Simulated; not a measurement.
# KTaO3: convergence and level of theory in optics

How far do the settings move the optical read-outs of KTaO3?

Calculated with an electronic-structure code; DFT, PBE, plane-wave PAW, default files, scalar-relativistic, independent-particle optical response without local fields.

Report form: the programs' logs are mostly left out.

In doubt: masses and optical values from hybrid runs of this build are listed as unsure, which bears on optical spectra.

## (1) Starting point

Symmetry: Pm-3m, No. 221, cubic system. Conventional cell: a = 3.988 Å, b = 3.988 Å, c = 3.988 Å, α = 90.00°, β = 90.00°, γ = 90.00°. Nearest to Ta lie 6 O at 1.99 Å. Nearest to K lie 12 O at 2.82 Å. Nearest to O lie 2 Ta at 1.99 Å and 4 K at 2.82 Å. Farther neighbours and most contacts between anions are not listed.

## (2) Spectrum

With the density converged, the vertical transitions are summed over the zone.

Contents of input.yaml:

```yaml
crystal:
  lattice:
    - [3.9883, 0.0, 0.0]
    - [0.0, 3.9883, 0.0]
    - [0.0, 0.0, 3.9883]
  atoms:
    - { symbol: Ta, position: [0.0, 0.0, 0.0] }
    - { symbol: K, position: [0.5, 0.5, 0.5] }
    - { symbol: O, position: [0.0, 0.0, 0.5] }
    - { symbol: O, position: [0.0, 0.5, 0.0] }
    - { symbol: O, position: [0.5, 0.0, 0.0] }
kpoints:
  mp_grid: { grid: [6, 6, 6] }
scf:
  occupations: { method: fixed }
hamiltonian:
  xc: pbe
  pseudopotentials: { kind: paw }
output:
  optics:
    e_range: [0, 20]
    de: 0.05
    sigma: 0.1
    nscf_kmesh: { grid: [6, 6, 6] }
    bands: { spectra_wanted_up_to: 20 }
```

Run with:

```sh
$ dft run input.yaml --threads 4 --pin off --max-ram 8192MiB --backend cpu --events-out ev --progress --plain --runs-dir out
```

Wall time 6.5 s (4 threads of Intel Xeon Platinum 8488C (Sapphire Rapids), shared host); peak memory 0.78 GiB.

Numbers from this step:

| Property | Result |
| --- | --- |
| electronic dielectric constant ε∞, mean over x, y and z (by symmetry where fewer were run) | 5.461 |
| absorption onset, first axis (α over 10⁴ cm⁻¹, or the direct gap if that lies higher) | 2.832 eV |
| main peak of Im epsilon, first axis | 6.103 eV |
| centre of weight of the strongest loss peak in the window | 6.725 eV |
| photocurrent from vertical transitions in a film 500 nm thick on a perfect mirror (two passes), AM1.5G, no front reflection, all carriers collected | 2.773 mA/cm² |
| least direct gap on the mesh | 2.832 eV |
| bands summed | 54 |
| spectra valid up to | 30.19 eV |
| program's estimate of the k-sum error in Im epsilon | 0.2 % |
| electrons in the f-sum | 28.16 |

Im ε, any direction against photon energy; read off at these points:

photon energy (eV), Im ε, any direction and a bar:
```
     2.50       0.00 
     3.00       1.19 #####
     3.50       4.67 ####################
     4.00       4.86 #####################
     4.50       5.05 #####################
     5.00       5.47 #######################
     5.50       5.48 #######################
     6.00       6.57 ############################
     6.10       7.10 ##############################
     6.50       1.94 ########
     7.00       0.25 #
     7.50       0.79 ###
     8.00       2.33 ##########
     8.50       2.60 ###########
     9.00       3.70 ################
     9.35       5.89 #########################
     9.50       5.50 #######################
    10.00       5.13 ######################
    10.50       3.51 ###############
    11.00       2.59 ###########
    11.50       2.18 #########
    12.00       2.15 #########
    12.50       2.05 #########
    13.00       2.18 #########
    13.30       2.57 ###########
    13.50       2.21 #########
    14.00       1.82 ########
    14.50       1.24 #####
    15.00       1.13 #####
    15.50       1.30 ######
    16.00       1.13 #####
    16.50       1.59 #######
    16.60       1.72 #######
    17.00       1.32 ######
    17.50       1.35 ######
    18.00       1.16 #####
    18.50       1.16 #####
    19.00       1.13 #####
    19.50       1.59 #######
    20.00       2.17 #########
```

## (3) Base functional on a coarse mesh, 5×5×5

A hybrid is affordable only on a coarse mesh and without interpolation, so the base functional is run as a yardstick in that way too.

input.yaml, the sections that differ from step 2:

```yaml
kpoints:
  mp_grid: { grid: [4, 4, 4] }
scf:
  occupations: { method: fixed }
  n_extra_bands: 18
output:
  optics:
    e_range: [0, 12]
    de: 0.05
    sigma: 0.2
    nscf_kmesh: { grid: [5, 5, 5] }
    kdotp_interpolation: "off"
    bands: scf
# crystal, hamiltonian: as in step 2
```

It took 1.5 s on 4 threads; peak memory 0.37 GiB.

Read-outs, printed or worked out from the files:

| Quantity | Value |
| --- | --- |
| electronic dielectric constant ε∞, mean over x, y and z (by symmetry where fewer were run) | 5.442 |
| centre of weight of the strongest loss peak in the window | 6.734 eV |
| least direct gap on the mesh | 2.816 eV |
| bands summed | 38 |
| spectra valid up to | 16.54 eV |
| electrons in the f-sum | 23.22 |

The sum runs over mesh points 0.32 Å⁻¹ apart with no interpolation, so peaks are partly noise of the mesh and static values carry its error.

The runs together. The Im ε by photon energy; read off at these points:

```
photon energy (eV)  base run  base functional on a coarse mesh, 5×5×5
               2.0         0                                        0
               3.0      1.19                                     6.34
               4.0      4.86                                    0.786
               4.7      5.38                                     16.0
               5.0      5.47                                     7.50
               6.0      6.57                                     8.23
               7.0     0.254                                    0.206
               8.0      2.33                                     1.40
               9.0      3.70                                     3.93
               9.4      5.83                                     4.96
              10.0      5.13                                     2.97
              11.0      2.59                                     1.77
              12.0      2.15                                     3.22
              13.0      2.18                                        -
              13.3      2.57                                        -
              14.0      1.82                                        -
              15.0      1.13                                        -
              16.0      1.13                                        -
              16.6      1.72                                        -
              17.0      1.32                                        -
              18.0      1.16                                        -
              19.0      1.13                                        -
              20.0      2.17                                        -
```

ε∞ goes from 5.46 to 5.44, the least direct gap goes from 2.83 to 2.82 eV and the centre of weight of the strongest loss peak hardly moves (6.725 to 6.734 eV), in 23 % of the base run's time. The lines are 0.2 eV wide here and 0.1 eV there, which moves peaks by itself. This run lacks the estimate for the higher bands; the summed bands alone gave 5.40 in the other.

## (4) Hybrid HSE06

With a share of exact exchange the empty bands move up; the electron-hole attraction is still left out at this level.

This step: DFT, HSE06, plane-wave PAW, default files, scalar-relativistic, independent-particle optical response without local fields.

input.yaml, as its differences from that of step 3:

```diff
@@ -17,3 +17,3 @@
 hamiltonian:
-  xc: pbe
+  xc: hse06
   pseudopotentials: { kind: paw }
@@ -25,3 +25,2 @@
     nscf_kmesh: { grid: [5, 5, 5] }
-    kdotp_interpolation: "off"
     bands: scf
```

The job ended after 2.3 min (4 threads; peak memory 1.2 GiB; 8.6 min of CPU time).

Read-outs, printed or worked out from the files:

- electronic dielectric constant ε∞, mean over x, y and z (by symmetry where fewer were run): 4.067
- centre of weight of the strongest loss peak in the window: 8.392 eV
- least direct gap on the mesh: 4.223 eV
- spectra valid up to: 15.13 eV
- electrons in the f-sum: 25.67

The sum runs over mesh points 0.32 Å⁻¹ apart with no interpolation, so peaks are partly noise of the mesh and static values carry its error.

The Im ε has structure finer than the step of the table below, so its rows give means over 0.5 eV, whole bins alone (the curve runs from 0 to 12 eV). Peaks (eV: height): yardstick 3.10: 7.42, 4.70: 16.0, 5.95: 8.29, 8.70: 6.18, 9.25: 6.56; hybrid HSE06 4.55: 4.72, 6.20: 12.8, 7.60: 6.74, 9.15: 2.94, 10.40: 5.22, 11.00: 5.61.

The runs together. Table of Im ε by photon energy; means over each step:

| photon energy (eV) | yardstick | hybrid HSE06 |
| --- | --- | --- |
| 2.0 | 2.5e-5 | 0 |
| 2.5 | 0.325 | 0 |
| 3.0 | 5.43 | 0 |
| 3.5 | 1.78 | 2.0e-4 |
| 4.0 | 0.873 | 0.460 |
| 4.5 | 8.78 | 3.76 |
| 5.0 | 7.76 | 0.875 |
| 5.5 | 1.72 | 0.612 |
| 6.0 | 7.22 | 6.93 |
| 6.5 | 2.64 | 6.94 |
| 7.0 | 0.377 | 0.779 |
| 7.5 | 2.43 | 5.22 |
| 8.0 | 1.79 | 4.29 |
| 8.5 | 4.29 | 0.501 |
| 9.0 | 5.06 | 1.88 |
| 9.5 | 4.14 | 1.36 |
| 10.0 | 3.14 | 2.70 |
| 10.5 | 3.08 | 3.71 |
| 11.0 | 1.77 | 4.42 |
| 11.5 | 1.93 | 2.99 |

Against “base functional on a coarse mesh, 5×5×5”: ε∞ goes from 5.44 to 4.07, the least direct gap goes from 2.82 to 4.22 eV and the centre of weight of the strongest loss peak goes from 6.73 to 8.39 eV, at 93 times that run's time.

## (5) Functional LDA

Another local or semilocal functional on the same cell shows how much of the result is the choice of functional.

This step: DFT, LDA, plane-wave PAW, default files, scalar-relativistic, independent-particle optical response without local fields.

input.yaml, as its differences from that of step 4:

```diff
@@ -12,8 +12,7 @@
 kpoints:
-  mp_grid: { grid: [4, 4, 4] }
+  mp_grid: { grid: [6, 6, 6] }
 scf:
   occupations: { method: fixed }
-  n_extra_bands: 18
 hamiltonian:
-  xc: hse06
+  xc: lda
   pseudopotentials: { kind: paw }
@@ -21,6 +20,6 @@
   optics:
-    e_range: [0, 12]
+    e_range: [0, 20]
     de: 0.05
-    sigma: 0.2
-    nscf_kmesh: { grid: [5, 5, 5] }
-    bands: scf
+    sigma: 0.1
+    nscf_kmesh: { grid: [6, 6, 6] }
+    bands: { spectra_wanted_up_to: 20 }
```

Run time: 6.4 s. Hardware: 4 threads; peak memory 0.79 GiB; 23 s of CPU time.

Read-outs, printed or worked out from the files:

```
electronic dielectric constant ε∞, mean over x, y and z (by symmetry where fewer were run)                                                          : 5.691
absorption onset, first axis (α over 10⁴ cm⁻¹, or the direct gap if that lies higher)                                                               : 2.688 eV
main peak of Im epsilon, first axis                                                                                                                 : 6.018 eV
centre of weight of the strongest loss peak in the window                                                                                           : 6.656 eV
photocurrent from vertical transitions in a film 500 nm thick on a perfect mirror (two passes), AM1.5G, no front reflection, all carriers collected : 3.960 mA/cm²
least direct gap on the mesh                                                                                                                        : 2.688 eV
bands summed                                                                                                                                        : 54
spectra valid up to                                                                                                                                 : 29.87 eV
program's estimate of the k-sum error in Im epsilon                                                                                                 : 0.19 %
electrons in the f-sum                                                                                                                              : 28.15
```

The runs together. The Im ε by photon energy; read off at these points:

```
photon energy (eV)  base run  functional LDA
              2.00         0               0
              2.50         0          8.8e-4
              3.00      1.19            2.55
              3.50      4.67            4.90
              4.00      4.86            4.99
              4.50      5.05            5.35
              5.00      5.47            5.59
              5.50      5.48            5.67
              6.00      6.57            7.21
              6.10      7.10            6.73
              6.50      1.94            1.39
              7.00     0.254           0.265
              7.50     0.793           0.894
              8.00      2.33            2.41
              8.50      2.60            2.70
              9.00      3.70            4.22
              9.35      5.89            6.12
              9.50      5.50            5.78
             10.00      5.13            4.96
             10.50      3.51            3.04
             11.00      2.59            2.71
             11.50      2.18            2.14
             12.00      2.15            2.38
             12.50      2.05            2.09
             13.00      2.18            2.47
             13.30      2.57            2.51
             13.50      2.21            2.13
             14.00      1.82            1.69
             14.50      1.24            1.46
             15.00      1.13            1.34
             15.50      1.30            1.28
             16.00      1.13            1.14
             16.50      1.59            1.55
             16.60      1.72            1.40
             17.00      1.32            1.26
             17.50      1.35            1.25
             18.00      1.16            1.12
             18.50      1.16            1.20
             19.00      1.13            1.50
             19.50      1.59            1.93
             20.00      2.17            2.78
```

ε∞ goes from 5.46 to 5.69, the least direct gap goes from 2.83 to 2.69 eV, the onset goes from 2.83 to 2.69 eV and the main peak goes from 6.10 to 6.02 eV, at about the same cost.

## (6) Functional r2SCAN

r2SCAN is a meta-GGA; through the kinetic-energy density it tends to open gaps somewhat over a GGA.

This step: DFT, r2SCAN, plane-wave PAW, default files, scalar-relativistic, independent-particle optical response without local fields.

input.yaml, as its differences from that of step 5:

```diff
@@ -16,3 +16,3 @@
 hamiltonian:
-  xc: lda
+  xc: r2scan
   pseudopotentials: { kind: paw }
```

Wall time 9.1 s (4 threads); peak memory 0.92 GiB; 34 s of CPU time.

This step gave:

* electronic dielectric constant ε∞, mean over x, y and z (by symmetry where fewer were run): 4.898
* absorption onset, first axis (α over 10⁴ cm⁻¹, or the direct gap if that lies higher): 3.268 eV
* main peak of Im epsilon, first axis: 6.530 eV
* centre of weight of the strongest loss peak in the window: 7.145 eV
* photocurrent from vertical transitions in a film 500 nm thick on a perfect mirror (two passes), AM1.5G, no front reflection, all carriers collected: 0.8589 mA/cm²
* least direct gap on the mesh: 3.268 eV
* spectra valid up to: 31.76 eV
* program's estimate of the k-sum error in Im epsilon: 0.22 %
* electrons in the f-sum: 29.28

The runs together. The Im ε by photon energy; read off at these points:

```csv
photon energy (eV),base run,functional r2SCAN
2.50,0,0
3.00,1.19,1.2e-5
3.50,4.67,1.45
4.00,4.86,4.21
4.50,5.05,4.43
5.00,5.47,4.64
5.50,5.48,5.02
6.00,6.57,5.11
6.10,7.10,5.20
6.50,1.94,6.58
7.00,0.254,1.29
7.50,0.793,0.223
8.00,2.33,1.13
8.50,2.60,2.04
9.00,3.70,2.30
9.35,5.89,2.74
9.50,5.50,3.09
9.90,5.29,5.27
10.00,5.13,5.04
10.50,3.51,4.62
11.00,2.59,3.83
11.50,2.18,2.49
12.00,2.15,2.13
12.50,2.05,1.83
13.00,2.18,2.23
13.30,2.57,1.86
13.50,2.21,1.82
14.00,1.82,2.27
14.50,1.24,1.84
15.00,1.13,1.39
15.50,1.30,0.971
16.00,1.13,1.03
16.50,1.59,1.13
16.60,1.72,1.00
17.00,1.32,1.06
17.50,1.35,1.15
18.00,1.16,1.26
18.50,1.16,1.26
19.00,1.13,1.14
19.50,1.59,1.05
20.00,2.17,1.16
```

ε∞ goes from 5.46 to 4.90, the least direct gap goes from 2.83 to 3.27 eV, the onset goes from 2.83 to 3.27 eV and the main peak goes from 6.10 to 6.53 eV, at 1.4 times the base run's time.

## (7) Static response with local fields, r2SCAN

Perturbation theory gives the static response with local fields and the functional's kernel, and it needs no empty bands.

This step: DFT, r2SCAN, plane-wave PAW, default files, scalar-relativistic, static field response by perturbation theory with local fields.

input.yaml, as its differences from that of step 6:

```diff
@@ -18,8 +18,2 @@
   pseudopotentials: { kind: paw }
-output:
-  optics:
-    e_range: [0, 20]
-    de: 0.05
-    sigma: 0.1
-    nscf_kmesh: { grid: [6, 6, 6] }
-    bands: { spectra_wanted_up_to: 20 }
+dielectric: {}
```

Run time: 19 s. Hardware: 4 threads; peak memory 0.96 GiB; 69 s of CPU time.

Numbers from this step:

```
electronic dielectric constant ε∞, mean over x, y and z (by symmetry where fewer were run) : 4.909
```

ε∞ with local fields:

```
4.91 0.00 0.00
0.00 4.91 0.00
0.00 0.00 4.91
```

Diagonal elements. Born, by row:

| atom | Z*xx (e) | Z*yy (e) | Z*zz (e) |
| --- | --- | --- | --- |
| Ta1 | 8.551 | 8.551 | 8.551 |
| K2 | 1.134 | 1.134 | 1.134 |
| O3 | -1.651 | -1.651 | -6.383 |
| O4 | -1.651 | -6.383 | -1.651 |
| O5 | -6.383 | -1.651 | -1.651 |

The ε∞ with local fields is isotropic, 4.91.

## (8) Runs side by side

Missteps, static runs and runs along another axis are left out of this table.

Times are for 4 threads of Intel Xeon Platinum 8488C (Sapphire Rapids), shared host. Results by setting:

| no. | run | electronic dielectric constant ε∞, mean over x, y and z (by symmetry where fewer were run) | least direct gap on the mesh (eV) | centre of weight of the strongest loss peak in the window (eV) | time | memory (GiB) |
| --- | --- | --- | --- | --- | --- | --- |
| 1 | spectrum | 5.461 | 2.832 | 6.725 | 6.5 s | 0.78 |
| 2 | base functional on a coarse mesh, 5×5×5 (k not converged) | 5.442 | 2.816 | 6.734 | 1.5 s | 0.37 |
| 3 | hybrid HSE06 (k not converged) | 4.067 | 4.223 | 8.392 | 2.3 min | 1.2 |
| 4 | functional LDA | 5.691 | 2.688 | 6.656 | 6.4 s | 0.79 |
| 5 | functional r2SCAN | 4.898 | 3.268 | 7.145 | 9.1 s | 0.92 |

## (9) Summary of results

```yaml
electronic_dielectric_constant_eps_infinity_mean_over_x_y_and_z_by_symmetry_where_fewer_were_run_independent_particles: 5.46
absorption_onset_first_axis_alpha_over_1e4_cm_minus1_or_the_direct_gap_if_that_lies_higher: 2.83 eV
main_peak_of_im_epsilon_first_axis: 6.10 eV
centre_of_weight_of_the_strongest_loss_peak_in_the_window_first_axis: 6.72 eV
photocurrent_from_vertical_transitions_in_a_film_500_nm_thick_on_a_perfect_mirror_two_passes_am1p5g_no_front_reflection_all_carriers_collected: 2.77 mA/cm²
electronic_dielectric_constant_eps_infinity_mean_over_x_y_and_z_by_symmetry_where_fewer_were_run_static_response_with_local_fields_r2scan: 4.91
```

**Reading.** ε∞ moves most in “hybrid HSE06, against base functional on a coarse mesh, 5×5×5” (-25 %), “functional r2SCAN” (-10 %) and “functional LDA” (+4 %). Absorption passes 10⁴ cm⁻¹ from the direct gap on, 2.83 eV, inside the visible range. Across the runs of step 8 the electronic dielectric constant ε∞, mean over x, y and z (by symmetry where fewer were run) runs from 4.07 (hybrid HSE06 (k not converged)) to 5.69 (functional LDA), while the wall time spans a factor of 93. In the base spectrum excitons and phonon-assisted transitions are missing, and so are local fields; PBE gaps are as a rule too small, which pulls the onset down and ε∞ up. In the base run ε includes the program's bounded estimate of what the bands above those summed add. Spin-orbit coupling is left out although heavy atoms are present.

[Logs are printed without paths, hosts, clocks, repeated set-up lines and the standing remarks that a program may print on its own settings, such as how far it seeks lower states.]

[Hosts, paths, dates, database ids (printed as entryN), source tags and the programs' standing remarks are cut or masked in the printed files.]
